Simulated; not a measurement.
# Lattice dynamics of AgI (Iodargyrite, P6_3mc), part 2 of 2

Task: relax AgI (Iodargyrite, P6_3mc), then find its harmonic phonons.

DFT PBE, scalar-relativistic, plane waves, PAW.

So far. Step 3 (Relaxing to small forces for the phonons): The largest force component left is 0.63 meV/Å and the pressure is 0.001 GPa, within the tolerances set. The cell now holds 36.42 Å³/atom. The relaxed cell has a = 4.685, c = 7.663 Å (conventional setting).

The database entry behind the starting cell is an old determination (1935), so it need not match the best structure at ambient conditions.

### Step 4. Modes at Γ

The zone centre is the only wavevector solved here; it holds the modes that light can see, as far as symmetry allows. The response to a homogeneous field gives the Born charges and the dielectric tensor.

The input, input.yaml:

```yaml
crystal:
  lattice:
    - [4.6851566737, 0.0, 0.0]
    - [-2.3425783368, 4.0574647002, 0.0]
    - [0.0, 0.0, 7.6631062173]
  atoms:
    - { symbol: Ag, position: [0.6666666667, 0.3333333333, 0.6276225932] }
    - { symbol: Ag, position: [0.3333333333, 0.6666666667, 0.1276225932] }
    - { symbol: I, position: [0.6666666667, 0.3333333333, 0.0023774068] }
    - { symbol: I, position: [0.3333333333, 0.6666666667, 0.5023774068] }
kpoints:
  mp_grid: { grid: [6, 6, 4] }
hamiltonian:
  xc: pbe
scf:
  occupations: { method: fixed }
output:
  eigenvalues: true
phonons:
  method: dfpt
  dielectric: true
  rigid_motions: translations
```

On the command line:

```bash
$ dft run input.yaml --threads 8 --pin off --max-ram 14336MiB --backend cpu --events-out ev --progress --plain --runs-dir out
```

Numbers of over 12 decimals in the logs are rounded to 6 here.

What it wrote:

```text
[...]
Crystal: 4 atoms, lattice volume = 145.675 Å³
Basis set: ecut = 420 eV, 2839 PW (Γ), exchange–correlation on 64×64×108 points (8 copies of the dense FFT grid, shifted against one another)
Bands: 44, of which v1, the nominal top of the filled ones, is band 36 counted from 1 (35 counted from 0)
Symmetry: 12 space group operations
k-points: 47 of 144 (irreducible under 2 space group operations, time reversal used)
[...]
SCF iter   1: F=—  HF=-30208.009751 eV  |F-HF|=—  |Δ(HF+E_count)|=         —  Δρ=9.22e-4  dr2=2.23e-3  ethr=1.77e-3  ⟨swp⟩=5.2  Hψ=6916  notcnv=0  defer=278
[...]
SCF iter  10: F=-30208.010586 eV  HF=-30208.010586 eV  |F-HF|=1.46e-11  |Δ(HF+E_count)|=  5.93e-10  Δρ=9.46e-8  dr2=1.81e-11  ethr=1.00e-12  ⟨swp⟩=14.9  Hψ=15569  notcnv=0
SCF 1 converged in 10 iterations: F = -30208.010586 eV  dr2 = 1.81e-11
[...]
DFPT response loops at Γ: preconditioner auto → none (the input reference at scf.mixing.eps_inf says where Resta's filter doesn't serve); β = 0.50; Broyden in place of MSR1
── the response to a field inside a basis, on 10×10×6 k-points: an SCF that follows is theirs, and a resumed run solves both again ──
Bands: 37, of which v1, the nominal top of the filled ones, is band 36 counted from 1 (35 counted from 0)
k-points: 90 of 600 (irreducible under 4 space group operations, time reversal used)
[...]
Eigensolver: Dense (90 Hₖ)
SCF iter   1: F=—  HF=-30207.953079 eV  |F-HF|=—  |Δ(HF+E_count)|=         —  Δρ=1.80e-4  dr2=1.20e-5  ethr=1.00e-1
[...]
SCF iter   4: F=-30207.953103 eV  HF=-30207.953103 eV  |F-HF|=5.50e-8  |Δ(HF+E_count)|=   1.84e-7  Δρ=3.67e-6  dr2=3.61e-8  ethr=4.72e-10
SCF 1 converged in 4 iterations: F = -30207.953103 eV  dr2 = 3.61e-8
[...]
WARN: field response: ε∞ stands inside a basis, on 10×10×6 points; the force constants stand on the 6×6×4 k-mesh, whose period is 11.08 times the interband length at k = (0.0000, 0.0000, 0.0000), direct gap 1.367 eV, under 14: take them and everything formed from them as unconverged, and compare with a denser kpoints.mp_grid
SCF converged after 10 iterations
Free energy (F): -30208.010586 eV
[...]
Internal energy: -30208.010586 eV  (E = F + TS)
E sigma→0 (E₀):  -30208.010586 eV
Fermi energy:    5.923428 eV
[...]
--- Band table (eV; the first three rows and the last of 47) ---
  k-point 0: bands = [... 32 lower, 5.2888, 5.8656, 5.9234, 5.9234, 7.2900, 8.5962, 11.7856, 11.7856, ... 4 higher]
  k-point 1: bands = [... 32 lower, 5.3779, 5.3779, 5.8261, 5.8261, 7.9095, 8.6354, 11.5737, 11.8500, ... 4 higher]
  k-point 2: bands = [... 32 lower, 5.5980, 5.5980, 5.5980, 5.5980, 8.5586, 8.5586, 11.5757, 11.5757, ... 4 higher]
  k-point 46: bands = [... 32 lower, 4.1317, 4.4184, 4.8985, 5.0719, 9.4652, 10.0390, 11.0675, 11.3316, ... 4 higher]
--- Phonons (Γ-DFPT): 4 representative perturbations + reference, on 47 of 144 k-points (Σ response iterations 13) ---
  k mesh reduced under 2 symmetry operations, with k and −k counted as one. Each operation leaves every solved perturbation unchanged. A smaller set is not considered because the run solves the response to a homogeneous field
  ASR residual: 7.241e-5 → 0.000e0 eV/Å²; symmetrization residual: 2.717e-5 eV/Å²
  ASR residual per site (eV/Å²): 7.24e-5 7.24e-5 3.26e-5 3.26e-5
  Γ frequencies (cm⁻¹): 0.00 0.00 0.00 21.14 21.14 71.73 89.61 90.95 90.95 95.41 95.41 109.14
  ε∞ (high-frequency dielectric tensor):
        5.026395     0.000000     0.000000
       -0.000000     5.026395     0.000000
        0.000000     0.000000     5.091293
  ε⁰ (static dielectric tensor: ions relaxed, cell fixed):
        7.218852     0.000000     0.000000
       -0.000000     7.218852    -0.000000
        0.000000    -0.000000     7.494510
  ε⁰ − ε∞ (ionic part):
        2.192457    -0.000000     0.000000
       -0.000000     2.192457    -0.000000
        0.000000    -0.000000     2.403217
  softest optical mode at Γ: 21.14 cm⁻¹; the repairs (sum rule, projections) moved no ω² at Γ by more than (1.00 cm⁻¹)²
  Born effective charges Z* (e; rows j = field, columns β = displacement):
    site 0:
         1.25107    0.00000    0.00000
         0.00000    1.25107    0.00000
         0.00000   -0.00000    1.29052
    site 1:
         1.25107    0.00000    0.00000
         0.00000    1.25107   -0.00000
         0.00000    0.00000    1.29052
    site 2:
        -1.25107   -0.00000   -0.00000
        -0.00000   -1.25107   -0.00000
        -0.00000    0.00000   -1.29052
    site 3:
        -1.25107   -0.00000   -0.00000
        -0.00000   -1.25107    0.00000
        -0.00000   -0.00000   -1.29052
  Z* charge neutrality: 5.178e-3 e pre-enforcement
  solved inside a basis spanned on kpoints, on 10×10×6 k-points, its susceptibility summed on 14×14×8: ε∞ is read to err by 1.8e-2, Z* by 2.2e-2 e (field_mesh: kpoints solves on kpoints); Z* is corrected for what the basis lacks
  optical modes at Γ without the LO–TO term, one row a degenerate level:
      ω (cm⁻¹)  modes    IR ((D/Å)²/amu)
         21.14      2             0.0000
         71.73      1             0.0000
         89.61      1             1.3179
         90.95      2             2.4772
         95.41      2             0.0000
        109.14      1             0.0000
  optical modes at Γ + LO–TO along q̂ = [1.0000, 0.0000, 0.0000]:
      ω (cm⁻¹)  modes    IR ((D/Å)²/amu)
         21.14      2             0.0000
         71.73      1             0.0000
         89.61      1             1.3179
         90.95      1             1.2386
         95.41      2             0.0000
        108.99      1             1.2386
        109.14      1             0.0000
  optical modes at Γ + LO–TO along q̂ = [0.0000, 1.0000, 0.0000]:
      ω (cm⁻¹)  modes    IR ((D/Å)²/amu)
         21.14      2             0.0000
         71.73      1             0.0000
         89.61      1             1.3179
         90.95      1             1.2386
         95.41      2             0.0000
        108.99      1             1.2386
        109.14      1             0.0000
  optical modes at Γ + LO–TO along q̂ = [0.0000, 0.0000, 1.0000]:
      ω (cm⁻¹)  modes    IR ((D/Å)²/amu)
         21.14      2             0.0000
         71.73      1             0.0000
         90.95      2             2.4772
         95.41      2             0.0000
        108.72      1             1.3179
        109.14      1             0.0000
```

Wall time 95 s (8 threads of Intel Xeon at 2.70GHz, shared host); peak memory 1.6 GiB.

This step gave:

```
sum-rule residual before enforcement                    : 7.24e-5 eV/Å²
miss of the charge sum rule                             : 0.005178 e
estimated error of the dielectric tensor                : 0.01779
estimated error of the Born charges                     : 0.02245 e
point group                                             : 6mm
highest optical mode at the zone centre (no LO-TO term) : 109.1 cm⁻¹
lowest optical zone-centre mode                         : 21.14 cm⁻¹
mean high-frequency dielectric constant                 : 5.048
largest Born charge (third of the trace)                : 1.264 e
mean static dielectric constant                         : 7.311
top of the zone-centre spectrum with the field          : 109.1 cm⁻¹
```

Without the LO-TO term. Patterns of degenerate modes are one choice out of their space. The modes at Γ (shares of kinetic energy by element, %):

```tsv
mode	frequency (cm⁻¹)	symmetry	Ag %	I %
1	0.0	acoustic	46	54
2	0.0	acoustic	46	54
3	0.0	acoustic	46	54
4	21.1	E2	56	44
5	21.1	E2	56	44
6	71.7	B1	80	20
7	89.6	A1	54	46
8	91.0	E1	54	46
9	91.0	E1	54	46
10	95.4	E2	44	56
11	95.4	E2	44	56
12	109.1	B1	20	80
```

Displacements in mode 5 (21.1 cm⁻¹), the largest set to 1:
```
Ag1  0.00  1.00  0.00
Ag2  0.00 -1.00  0.00
I3   0.00 -0.81  0.00
I4   0.00  0.81  0.00
```

Displacements in mode 9 (91.0 cm⁻¹), the largest set to 1:
```
Ag1  0.00  1.00  0.00
Ag2  0.00  1.00  0.00
I3   0.00 -0.85  0.00
I4   0.00 -0.85  0.00
```

Optical modes at the zone centre, without and with the macroscopic field of the longitudinal modes; each column is sorted by frequency, so a row need not hold one and the same mode. Modes with and without the field, by row:

```tsv
rank among optical modes	no field (cm⁻¹)	q along (1, 0, 0) (cm⁻¹)	q along (0, 0, 1) (cm⁻¹)
1	21.1	21.1	21.1
2	21.1	21.1	21.1
3	71.7	71.7	71.7
4	89.6	89.6	91
5	91	91	91
6	91	95.4	95.4
7	95.4	95.4	95.4
8	95.4	109	108.7
9	109.1	109.1	109.1
```

Born charge (rows field, columns displacement) (e), principal values of the symmetric part by kind of site:

```tsv
atom	atoms with these values	low	middle	high	mean
Ag1	2	1.25	1.25	1.29	1.26
I3	2	-1.29	-1.25	-1.25	-1.26
```

In full for Ag1:

```
1.25 0.00 0.00
0.00 1.25 0.00
0.00 0.00 1.29
```

High-frequency dielectric tensor:

```
5.03 0.00 0.00
0.00 5.03 0.00
0.00 0.00 5.09
```

Static dielectric tensor (ions relaxed, fixed cell):

```
7.22 0.00 0.00
0.00 7.22 0.00
0.00 0.00 7.49
```

Transverse modes. Lines of the infrared spectrum (strongest = 100):

```tsv
position (cm⁻¹)	relative intensity
21	0.0
72	0.0
90	53
91	100
95	0.0
109	0.0
```

Before it was imposed, the acoustic sum rule was missed by 7.2e-5 eV/Å² and the charge sum rule by 0.0052 e. Small misses are needed for a sound result but don't prove that mesh and cutoff are converged. The lowest optical mode is real, 21.1 cm⁻¹.

The log warns of the k mesh: “the force constants stand on the 6×6×4 k-mesh, whose period is 11.08 times the interband length at k = (0.0000, 0.0000, 0.0000), direct gap 1.367 eV, under 14: take them and everything formed from them as unconverged”.

### Step 5. What came out

```json
{
  "space group after relaxation (within 0.01 Å)": "P6_3mc",
  "volume per atom": "36.4 Å³",
  "gap on the k-mesh": "1.37 eV",
  "highest optical mode at the zone centre (no LO-TO term)": "109 cm⁻¹",
  "top of the zone-centre spectrum with the field": "109 cm⁻¹",
  "lowest optical zone-centre mode": "21.1 cm⁻¹",
  "mean high-frequency dielectric constant": "5.05",
  "mean static dielectric constant": "7.31",
  "largest Born charge (third of the trace)": "1.26 e",
  "imaginary modes at Γ (the only wavevector solved)": "none"
}
```

In words: The structure is stable against zone-centre distortions, since no mode there is imaginary; other wavevectors were not solved, so zone-boundary instabilities are untested. Without the field, the optical modes at Γ span 21 to 109 cm⁻¹. No dispersion was computed. The highest mode in this list at Γ, 109.1 cm⁻¹, is mostly motion of I (80 % of the kinetic energy). The macroscopic field leaves the top of the zone-centre spectrum where it is. Lattice motion raises the mean dielectric constant from 5.048 to 7.311. The strongest infrared line is at 91 cm⁻¹. With the field response the log warns that the k mesh is coarse for the force constants too, so the frequencies may not be converged. Spin-orbit coupling is left out, which can matter for the heavy elements here. These are harmonic frequencies at zero temperature: anharmonic shifts, linewidths and thermal expansion are left out.

[Logs are printed without paths, hosts, clocks, repeated set-up lines and the standing remarks that a program may print on its own settings, such as how far it seeks lower states.]

[Hosts, paths, dates, database ids (printed as entryN), source tags and the programs' standing remarks are cut or masked in the printed files.]
